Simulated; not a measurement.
# Direct or indirect: Te2W sheet (P-6m2)

```
W Te
1.0
     3.55832    0.00000    0.00000
    -1.77916    3.08159    0.00000
     0.00000    0.00000   18.63000
W Te
1 2
Direct
  0.66667 0.33333 0.50000
  0.00000 0.00000 0.59734
  0.00000 0.00000 0.40266
```

Method: PBE, independent particles, without spin-orbit coupling, line width 0.1 eV (Gaussian). The band structure gives a fundamental gap of 1.06 eV. The spectrum of vertical transitions near the edge:

```json
{"E (eV)": "0.60", "absorbance (%), E ∥ xy": "0.00"}
{"E (eV)": "0.72", "absorbance (%), E ∥ xy": "0.00"}
{"E (eV)": "0.84", "absorbance (%), E ∥ xy": "0.00"}
{"E (eV)": "0.96", "absorbance (%), E ∥ xy": "0.33"}
{"E (eV)": "1.08", "absorbance (%), E ∥ xy": "2.40"}
{"E (eV)": "1.20", "absorbance (%), E ∥ xy": "3.81"}
{"E (eV)": "1.32", "absorbance (%), E ∥ xy": "3.74"}
{"E (eV)": "1.44", "absorbance (%), E ∥ xy": "3.67"}
{"E (eV)": "1.56", "absorbance (%), E ∥ xy": "3.72"}
{"E (eV)": "1.68", "absorbance (%), E ∥ xy": "4.10"}
{"E (eV)": "1.80", "absorbance (%), E ∥ xy": "7.56"}
{"E (eV)": "1.92", "absorbance (%), E ∥ xy": "14.60"}
{"E (eV)": "2.04", "absorbance (%), E ∥ xy": "16.43"}
{"E (eV)": "2.16", "absorbance (%), E ∥ xy": "15.02"}
{"E (eV)": "2.28", "absorbance (%), E ∥ xy": "13.36"}
```

Problem. Is the gap direct or indirect, and about where do vertical transitions set in?

Solution. Direct: the band path has its least direct gap at the fundamental one, 1.06 eV, and the curves rise from there. Lines are broadened by 0.1 eV, which spreads the edge.

Note: cells built here by substitution need not match a known phase.

Measured cost of the runs behind these results (PBE, Te2W, 3 atoms, k-mesh 9×9×1, cutoff 420 eV), all on 4 threads of Intel Xeon Platinum 8488C (Sapphire Rapids), shared host:

| run | dense mesh | wall time |
| --- | --- | --- |
| cell relaxation | – | 18 s |
| SCF and bands | – | 4.1 s |
| SCF and optical response | 15×15×1 | 25 s |

[Logs are printed without paths, hosts, clocks, repeated set-up lines and the standing remarks that a program may print on its own settings, such as how far it seeks lower states.]
